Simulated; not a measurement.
# H_i (6-fold void) (−1) in a 72-atom cell of Rb2SiF6 (Fm-3m)

One charge state (−1) of a hydrogen interstitial in Rb2SiF6 (Fm-3m), run in a cell of 72 host atoms with 1 H put in.

Main program and level: unnamed code; plane-wave PAW DFT, PBEsol; relaxation and single points of a defect supercell at fixed charge in a uniform background.

**1. The structure**

The cell holds 73 atoms: 16 Rb, 8 Si, 48 F and 1 H. Its edges and angles: a = 11.901 Å, b = 11.901 Å, c = 11.901 Å, α = 60.0°, β = 60.0°, γ = 60.0°. It derives from Rb2SiF6 (space group Fm-3m). Nearest the centre at fractional (0.250, 0.250, 0.250): H73 at 0.00 Å, F7 at 2.50 Å, F9 at 2.50 Å, F5 at 2.50 Å, F8 at 2.50 Å, F6 at 2.50 Å, F4 at 2.50 Å, Rb37 at 3.64 Å. The cell carries charge −1.

The host's dielectric constants go in as inputs: 1.95 for the electrons alone, 5.53 with the ions, computed on the host (DFPT, PBEsol).

The cell's shortest repeat is 11.9 Å.

**2. Geometry, PBEsol**

Each atom starts 0.05 Å or so off its site in a random direction: a symmetric start keeps its symmetry, and would miss off-centre moves and Jahn–Teller distortions. Forces are taken at the zone centre alone. The cell holds 1 electron more than the neutral one, with a uniform background that keeps it neutral on the whole.

The input, qm1.relax/input.yaml:

```yaml
crystal:
  lattice:
    - [0.0, 8.41537701, 8.41537701]
    - [8.41537701, 0.0, 8.41537701]
    - [8.41537701, 8.41537701, 0.0]
  atoms:
    - { symbol: Rb, position: [0.375, 0.375, 0.375] }
    - { symbol: Rb, position: [0.125, 0.125, 0.125] }
    - { symbol: Si, position: [0.0, 0.0, 0.0] }
    - { symbol: F, position: [0.39864725, 0.10135275, 0.39864725] }
    - { symbol: F, position: [0.10135275, 0.10135275, 0.39864725] }
    - { symbol: F, position: [0.39864725, 0.39864725, 0.10135275] }
    - { symbol: F, position: [0.10135275, 0.39864725, 0.10135275] }
    - { symbol: F, position: [0.10135275, 0.39864725, 0.39864725] }
    - { symbol: F, position: [0.39864725, 0.10135275, 0.10135275] }
    - { symbol: Rb, position: [0.375, 0.375, 0.875] }
    - { symbol: Rb, position: [0.125, 0.125, 0.625] }
    - { symbol: Si, position: [0.0, 0.0, 0.5] }
    - { symbol: F, position: [0.39864725, 0.10135275, 0.89864725] }
    - { symbol: F, position: [0.10135275, 0.10135275, 0.89864725] }
    - { symbol: F, position: [0.39864725, 0.39864725, 0.60135275] }
    - { symbol: F, position: [0.10135275, 0.39864725, 0.60135275] }
    - { symbol: F, position: [0.10135275, 0.39864725, 0.89864725] }
    - { symbol: F, position: [0.39864725, 0.10135275, 0.60135275] }
    - { symbol: Rb, position: [0.375, 0.875, 0.375] }
    - { symbol: Rb, position: [0.125, 0.625, 0.125] }
    - { symbol: Si, position: [0.0, 0.5, 0.0] }
    - { symbol: F, position: [0.39864725, 0.60135275, 0.39864725] }
    - { symbol: F, position: [0.10135275, 0.60135275, 0.39864725] }
    - { symbol: F, position: [0.39864725, 0.89864725, 0.10135275] }
    - { symbol: F, position: [0.10135275, 0.89864725, 0.10135275] }
    - { symbol: F, position: [0.10135275, 0.89864725, 0.39864725] }
    - { symbol: F, position: [0.39864725, 0.60135275, 0.10135275] }
    - { symbol: Rb, position: [0.375, 0.875, 0.875] }
    - { symbol: Rb, position: [0.125, 0.625, 0.625] }
    - { symbol: Si, position: [0.0, 0.5, 0.5] }
    - { symbol: F, position: [0.39864725, 0.60135275, 0.89864725] }
    - { symbol: F, position: [0.10135275, 0.60135275, 0.89864725] }
    - { symbol: F, position: [0.39864725, 0.89864725, 0.60135275] }
    - { symbol: F, position: [0.10135275, 0.89864725, 0.60135275] }
    - { symbol: F, position: [0.10135275, 0.89864725, 0.89864725] }
    - { symbol: F, position: [0.39864725, 0.60135275, 0.60135275] }
    - { symbol: Rb, position: [0.875, 0.375, 0.375] }
    - { symbol: Rb, position: [0.625, 0.125, 0.125] }
    - { symbol: Si, position: [0.5, 0.0, 0.0] }
    - { symbol: F, position: [0.89864725, 0.10135275, 0.39864725] }
    - { symbol: F, position: [0.60135275, 0.10135275, 0.39864725] }
    - { symbol: F, position: [0.89864725, 0.39864725, 0.10135275] }
    - { symbol: F, position: [0.60135275, 0.39864725, 0.10135275] }
    - { symbol: F, position: [0.60135275, 0.39864725, 0.39864725] }
    - { symbol: F, position: [0.89864725, 0.10135275, 0.10135275] }
    - { symbol: Rb, position: [0.875, 0.375, 0.875] }
    - { symbol: Rb, position: [0.625, 0.125, 0.625] }
    - { symbol: Si, position: [0.5, 0.0, 0.5] }
    - { symbol: F, position: [0.89864725, 0.10135275, 0.89864725] }
    - { symbol: F, position: [0.60135275, 0.10135275, 0.89864725] }
    - { symbol: F, position: [0.89864725, 0.39864725, 0.60135275] }
    - { symbol: F, position: [0.60135275, 0.39864725, 0.60135275] }
    - { symbol: F, position: [0.60135275, 0.39864725, 0.89864725] }
    - { symbol: F, position: [0.89864725, 0.10135275, 0.60135275] }
    - { symbol: Rb, position: [0.875, 0.875, 0.375] }
    - { symbol: Rb, position: [0.625, 0.625, 0.125] }
    - { symbol: Si, position: [0.5, 0.5, 0.0] }
    - { symbol: F, position: [0.89864725, 0.60135275, 0.39864725] }
    - { symbol: F, position: [0.60135275, 0.60135275, 0.39864725] }
    - { symbol: F, position: [0.89864725, 0.89864725, 0.10135275] }
    - { symbol: F, position: [0.60135275, 0.89864725, 0.10135275] }
    - { symbol: F, position: [0.60135275, 0.89864725, 0.39864725] }
    - { symbol: F, position: [0.89864725, 0.60135275, 0.10135275] }
    - { symbol: Rb, position: [0.875, 0.875, 0.875] }
    - { symbol: Rb, position: [0.625, 0.625, 0.625] }
    - { symbol: Si, position: [0.5, 0.5, 0.5] }
    - { symbol: F, position: [0.89864725, 0.60135275, 0.89864725] }
    - { symbol: F, position: [0.60135275, 0.60135275, 0.89864725] }
    - { symbol: F, position: [0.89864725, 0.89864725, 0.60135275] }
    - { symbol: F, position: [0.60135275, 0.89864725, 0.60135275] }
    - { symbol: F, position: [0.60135275, 0.89864725, 0.89864725] }
    - { symbol: F, position: [0.89864725, 0.60135275, 0.60135275] }
    - { symbol: H, position: [0.25, 0.25, 0.25] }
  host:
    repeats: [2, 2, 2]
    atoms:
      - { symbol: Rb, position: [0.75, 0.75, 0.75] }
      - { symbol: Rb, position: [0.25, 0.25, 0.25] }
      # ... 7 more atoms of the perfect host
total_charge: -1
basis:
  ecutwfc: 420
  xc_grid: 2
hamiltonian:
  xc: pbesol
kpoints:
  mp_grid: { grid: [1, 1, 1] }
scf:
  occupations: { method: fixed }
  max_iter: 80
output:
  forces: true
  charged_corrections:
    epsilon: 1.95
    static_epsilon: 5.53
    defect_position: [0.25, 0.25, 0.25]
relax:
  f_tol: 0.02
  max_steps: 80
  random_displacement: { amplitude: 0.05, seed: 8095 }
checkpoint:
  write: "../qm1.relax.run"
  compress: false
  write_wavefunctions: true
  write_every: 100000
```

Launch:

```console
dft run input.yaml --threads 4 --pin off --max-ram 6594MiB --backend cpu --events-out ev --progress --plain --runs-dir out
```

Numbers of over 12 decimals in the logs are rounded to 6 here.

The log of the run:

```text
[... repeated set-up lines and file paths are left out, and long positions are rounded to six places ...]
Engine: dft, aarch64-unknown-linux-gnu
Pseudopotentials: kind: paw
Pseudopotential: Rb, paw, valence charge 9, recommended cutoff 420 eV (normal), Rb.paw
Pseudopotential: Si, paw, valence charge 4, recommended cutoff 420 eV (normal), Si.paw
Pseudopotential: F, paw, valence charge 7, recommended cutoff 420 eV (normal), F.paw
Pseudopotential: H, paw, valence charge 1, recommended cutoff 420 eV (normal), H.paw
Functional definition: PBEsol
  exchange = pbesol_x
  correlation = pbesol_c
Crystal: 73 atoms, lattice volume = 1191.930 Å³
Basis set: ecut = 420 eV, 23289 PW (Γ), exchange–correlation on 160×160×160 points (8 copies of the dense FFT grid, shifted against one another)
Bands: 330, of which v1, the nominal top of the filled ones, is band 257 counted from 1 (256 counted from 0)
Symmetry: 1 space group operations
k-points: 1
Non-local potential: Rb, projectors of the file, l = 0: 3, l = 1: 2, l = 2: 2
Non-local potential: Si, projectors of the file, l = 0: 2, l = 1: 2, l = 2: 2
Non-local potential: F, projectors of the file, l = 0: 2, l = 1: 2, l = 2: 1
Non-local potential: H, projectors of the file, l = 0: 2, l = 1: 1
PAW form: soft (Blöchl's): semilocal exchange-correlation on the pseudo side does not see the compensation charge
PAW frozen core: Rb, regenerated for the run's functional, and the local potential with it (the file was generated under x = pbe(κ = 0.804, μ = 0.219515), c = pbe(β = 0.066725))
PAW frozen core: Si, regenerated for the run's functional, and the local potential with it (the file was generated under x = pbe(κ = 0.804, μ = 0.219515), c = pbe(β = 0.066725))
PAW frozen core: F, regenerated for the run's functional, and the local potential with it (the file was generated under x = pbe(κ = 0.804, μ = 0.219515), c = pbe(β = 0.066725))
PAW one-centre angular grid: Rb, 110 points (default); XC on 64 Gauss nodes
PAW one-centre angular grid: Si, 110 points (default); XC on 64 Gauss nodes
PAW one-centre angular grid: F, 110 points (default); XC on 64 Gauss nodes
PAW one-centre angular grid: H, 110 points (default); XC on 64 Gauss nodes
Initial density: superposition of atomic densities (neutral atoms scaled as one to the charged cell's electrons: chi_scale 0, normalization atom), corrected by the library's trained network
Initial wavefunctions: pseudopotential atomic-orbital guess
Functional: x = pbesol(κ = 0.804, μ = 0.123457), c = pbesol(β = 0.046)
SCF iter   1: F=—  HF=-94968.766069 eV  |F-HF|=—  |Δ(HF+E_count)|=         —  Δρ=2.12e-2  dr2=6.90e0  ethr=1.77e-3  ⟨swp⟩=5.0  Hψ=1167  notcnv=0  defer=68
preconditioner: auto → Resta (q_TF=auto, 2.371 Å⁻¹)  ε∞=2.7  [insulator: Δε(μ)=4.005 eV  Ē_g=18.541 eV  n_scr=282 (ndim 8)  ℏωp=24.4 eV  f_vac=0.160  ε∞_Penn≈2.7]
SCF iter   2: F=—  HF=-94966.545510 eV  |F-HF|=—  |Δ(HF+E_count)|=    2.22e0  Δρ=5.13e-3  dr2=9.84e-1  ethr=1.34e-3  ⟨swp⟩=2.0  Hψ=486  notcnv=0  defer=65
SCF iter   3: F=—  HF=-94966.335637 eV  |F-HF|=—  |Δ(HF+E_count)|=   2.10e-1  Δρ=4.05e-3  dr2=1.60e-1  ethr=1.91e-4  ⟨swp⟩=3.0  Hψ=422  notcnv=0  defer=71
SCF iter   4: F=—  HF=-94966.328565 eV  |F-HF|=—  |Δ(HF+E_count)|=   7.07e-3  Δρ=1.37e-3  dr2=4.63e-2  ethr=3.11e-5  ⟨swp⟩=2.0  Hψ=346  notcnv=0  defer=71
SCF iter   5: F=—  HF=-94966.333723 eV  |F-HF|=—  |Δ(HF+E_count)|=   5.16e-3  Δρ=1.28e-3  dr2=2.19e-2  ethr=9.02e-6  ⟨swp⟩=3.0  Hψ=436  notcnv=0  defer=71
SCF iter   6: F=—  HF=-94966.332524 eV  |F-HF|=—  |Δ(HF+E_count)|=   1.20e-3  Δρ=6.56e-4  dr2=9.97e-3  ethr=4.26e-6  ⟨swp⟩=2.0  Hψ=370  notcnv=0  defer=71
SCF iter   7: F=—  HF=-94966.333294 eV  |F-HF|=—  |Δ(HF+E_count)|=   7.70e-4  Δρ=1.29e-4  dr2=4.07e-4  ethr=1.94e-6  ⟨swp⟩=2.0  Hψ=268  notcnv=0  defer=70
SCF iter   8: F=-94966.333280 eV  HF=-94966.333284 eV  |F-HF|=3.96e-6  |Δ(HF+E_count)|=   9.69e-6  Δρ=2.95e-5  dr2=8.37e-6  ethr=1.95e-9  ⟨swp⟩=4.0  Hψ=1181  notcnv=0
SCF 1 converged in 8 iterations: F = -94966.333280 eV  dr2 = 8.37e-6
  greatest PAW one-centre occupation: 0.973 electrons in one spin orbital (limit 2), on the Rb atom at site 0 (counted from 0), in its partial waves of l = 0
relax step   1: F+E_penalty+E_count = -94966.33328026 eV  Δ(F+E_penalty+E_count) = +0.000e0 eV  max|allowed force component| = 2.405e0 eV/Å  Δτ_max = 0.0000 Å  (8 SCF iters, dr2 threshold 1.00e-5 eV, accepted)
[... the SCF cycles and remarks between the steps are left out from here to the last step ...]
relax step   2: F+E_penalty+E_count = -94967.30045248 eV  Δ(F+E_penalty+E_count) = -9.672e-1 eV  max|allowed force component| = 1.520e0 eV/Å  Δτ_max = 0.1998 Å  (7 SCF iters, dr2 threshold 1.00e-4 eV, accepted)
relax step   3: F+E_penalty+E_count = -94967.74251326 eV  Δ(F+E_penalty+E_count) = -4.421e-1 eV  max|allowed force component| = 1.526e-1 eV/Å  Δτ_max = 0.0987 Å  (6 SCF iters, dr2 threshold 1.00e-4 eV, accepted)
relax step   4: F+E_penalty+E_count = -94967.75428075 eV  Δ(F+E_penalty+E_count) = -1.177e-2 eV  max|allowed force component| = 2.657e-2 eV/Å  Δτ_max = 0.0192 Å  (7 SCF iters, dr2 threshold 1.46e-6 eV, accepted)
SCF iter   1: F=—  HF=-94967.753827 eV  |F-HF|=—  |Δ(HF+E_count)|=         —  Δρ=7.65e-4  dr2=3.36e-3  ethr=9.16e-6  ⟨swp⟩=5.0  Hψ=714  notcnv=0  defer=69
SCF iter   2: F=—  HF=-94967.753152 eV  |F-HF|=—  |Δ(HF+E_count)|=   6.75e-4  Δρ=3.61e-4  dr2=6.71e-4  ethr=6.54e-7  ⟨swp⟩=2.0  Hψ=502  notcnv=0  defer=69
SCF iter   3: F=—  HF=-94967.753047 eV  |F-HF|=—  |Δ(HF+E_count)|=   1.04e-4  Δρ=8.57e-5  dr2=6.08e-5  ethr=1.31e-7  ⟨swp⟩=2.0  Hψ=493  notcnv=0  defer=67
SCF iter   4: F=—  HF=-94967.754988 eV  |F-HF|=—  |Δ(HF+E_count)|=   1.94e-3  Δρ=2.82e-5  dr2=7.81e-6  ethr=1.18e-8  ⟨swp⟩=2.0  Hψ=505  notcnv=0  defer=65
SCF iter   5: F=—  HF=-94967.754987 eV  |F-HF|=—  |Δ(HF+E_count)|=   7.91e-7  Δρ=6.85e-6  dr2=5.37e-7  ethr=1.52e-9  ⟨swp⟩=2.0  Hψ=497  notcnv=0  defer=65
SCF iter   6: F=—  HF=-94967.754988 eV  |F-HF|=—  |Δ(HF+E_count)|=   1.70e-7  Δρ=4.19e-6  dr2=1.26e-7  ethr=1.95e-11  ⟨swp⟩=5.0  Hψ=1124  notcnv=0
SCF iter   7: F=-94967.754988 eV  HF=-94967.754988 eV  |F-HF|=3.09e-9  |Δ(HF+E_count)|=   1.10e-8  Δρ=9.27e-7  dr2=8.73e-9  ethr=1.95e-11  ⟨swp⟩=4.0  Hψ=938  notcnv=0
SCF 5 converged in 7 iterations: F = -94967.754988 eV  dr2 = 8.73e-9
relax step   5: F+E_penalty+E_count = -94967.75498753 eV  Δ(F+E_penalty+E_count) = -7.068e-4 eV  max|allowed force component| = 2.097e-3 eV/Å  Δτ_max = 0.0095 Å  (7 SCF iters, accepted)
NSCF: frozen V_eff on 1 k-points
the band table was solved once a step of the walk had ended and its energy, with any forces and stress, was formed, with the checks that follow a solve (1480 applications of the Hamiltonian). They found nothing against the state; [...]
SCF converged after 7 iterations
Free energy (F): -94967.754988 eV
Harris-Foulkes:  -94967.754988 eV  (|F-HF|=3.09e-9)
Internal energy: -94967.754988 eV  (E = F + TS)
E sigma→0 (E₀):  -94967.754988 eV
Fermi energy:    6.315312 eV
--- Per-component energies (eV) ---
  E_band       = -3411.530208
  E_kinetic    = 13452.701423
  E_local      = -43418.177934  (includes V_loc(G=0)·N_el)
  E_nonlocal   = 6511.634528
  E_hartree    = 15668.021023
  E_xc         = -6330.092633
  E_vxc        = -7490.049601  (∫ρ·V_xc dr)
  E_paw        = -54406.344249  (= ΣΔE_a)
  E_vpaw       = -3803.782412  (= ΣTr[D̂ρ^β])
  E_aug_tail   = 0.095917  (compensation charges beyond the density's cutoff)
  E_ewald      = -26449.861525
  E_core_change = 4.268464  (= ΣΔE_core)
  E_smearing   = -0.000000  (= −TS)
  E_closure    = -0.000000  (closes the sum)
  E_deformation_potential = -11.816102  (in the stress; not in F)
  Σ components = -94967.754988   (vs F -94967.754988, Δ=0.00e0)
--- Forces (eV/Å), atoms counted from 1 ---
  atom   1  Rb     0.00024253     0.00001916     0.00033955
  atom   2  Rb    -0.00016079    -0.00047661    -0.00004756
  [... 1 atom left out ...]
  atom   4  F      0.00006620     0.00209718    -0.00014235
  atom   5  F     -0.00038313    -0.00010433    -0.00143737
  atom   6  F      0.00041606    -0.00056573     0.00201566
  atom   7  F     -0.00057195    -0.00187153    -0.00071397
  atom   8  F      0.00162969    -0.00019062    -0.00057079
  atom   9  F     -0.00189143    -0.00035986    -0.00009505
  atom  10  Rb     0.00019240     0.00045201    -0.00022947
  atom  11  Rb    -0.00002458     0.00003556     0.00010881
  [... 61 atoms left out ...]
  atom  73  H      0.00028088    -0.00030976     0.00034028
  max |Σ_I F_I| component: 4.06e-6 eV/Å
--- Charged-cell corrections in eV (Makov–Payne, q = -1.000 e, ε = 5.530) ---
  F (periodic)     = -94967.754988  (uncorrected; the corrections below are reported, never added to it)
  E_corr1          = +0.354666  (monopole, q²α_M/2εL)
  F Makov-Payne    = -94967.400322  (F + E_corr1; no measured alignment; for a localised charge, not one spread in a band: unchecked)
  no potential alignment in this run, which stands beside a crystal: run the host's input off dft write-host-input, and read the two finished runs by dft place-levels (neither reads a slab, a wire or a sheet, whose cell leaves a vacuum)
--- Band table (eV) ---
  k-point 0: bands = ["-21.6660", "-21.5859", "-21.5858", "-21.5856", [... 322 left out ...] "13.1689", "13.1823", "13.1827", "13.1938"]
--- Relaxed structure (5 steps of the walk, 5 accepted, 0 SCFs on fresh bases) ---
  F+E_penalty+E_count = -94967.75498753 eV   max|allowed force component| = 2.097e-3 eV/Å
  atoms:
    - { symbol: Rb, position: [0.368366, 0.368616, 0.368934] }
    - { symbol: Rb, position: [0.129940, 0.130343, 0.130683] }
    [... 1 atom left out ...]
    - { symbol: F, position: [0.407330, 0.090918, 0.409006] }
    - { symbol: F, position: [0.091409, 0.092431, 0.407811] }
    - { symbol: F, position: [0.408101, 0.408491, 0.091259] }
    - { symbol: F, position: [0.091044, 0.407463, 0.092780] }
    - { symbol: F, position: [0.090718, 0.407831, 0.408527] }
    - { symbol: F, position: [0.406863, 0.091366, 0.092417] }
    - { symbol: Rb, position: [0.368591, 0.368937, 0.892933] }
    - { symbol: Rb, position: [0.130158, 0.130561, 0.608182] }
    [... 61 atoms left out ...]
    - { symbol: H, position: [0.251897, 0.250752, 0.249341] }
```

Run time: 36 s. Hardware: 4 threads of Arm Neoverse V2, shared host; peak memory 1.5 GiB.

Relaxation path:

```
step  energy less that of the first step (eV)  largest force component (eV/Å)
   1                                   0.0000                          2.4054
   2                                  -0.9672                          1.5203
   3                                  -1.4092                          0.1526
   4                                  -1.4210                          0.0266
   5                                  -1.4217                          0.0021
```

The atoms that moved most (Å, from the sites as typed, ahead of the random displacement, the mean shift of all atoms taken out):

```
atom      dx      dy      dz  length
 Rb1  -0.105  -0.104  -0.104   0.181
Rb38   0.103  -0.103  -0.103   0.179
Rb20  -0.100   0.101  -0.098   0.173
Rb10   0.100   0.100  -0.099   0.172
  F6  -0.002  -0.002   0.168   0.168
Rb11  -0.095  -0.095   0.096   0.165
Rb19   0.096  -0.095   0.095   0.165
  F4  -0.001   0.163  -0.009   0.163
```

The largest force component ends at 0.0021 eV/Å, within the tolerance of 0.02 eV/Å. The energy fell by 1.42 eV, counted from the randomly displaced start.

Neighbours of H73 at the end:

```
atom  distance (Å)
  F6         2.642
  F4         2.652
  F8         2.662
  F9         2.662
  F7         2.671
  F5         2.683
 Rb1         3.439
Rb38         3.442
Rb20         3.463
Rb10         3.463
Rb11         3.487
Rb19         3.488
```

(Part 1 of 2 ends here.)

[Logs are printed without paths, hosts, clocks, repeated set-up lines and the standing remarks that a program may print on its own settings, such as how far it seeks lower states.]

[Hosts, paths, dates, database ids (printed as entryN), source tags and the programs' standing remarks are cut or masked in the printed files.]

[A defect's name tells the site on which it was built; relaxed atoms can leave that site.]

[For some hosts the program warned that the k-mesh of the response run may be too coarse for force constants and the static dielectric constant; such warnings are not shown here.]
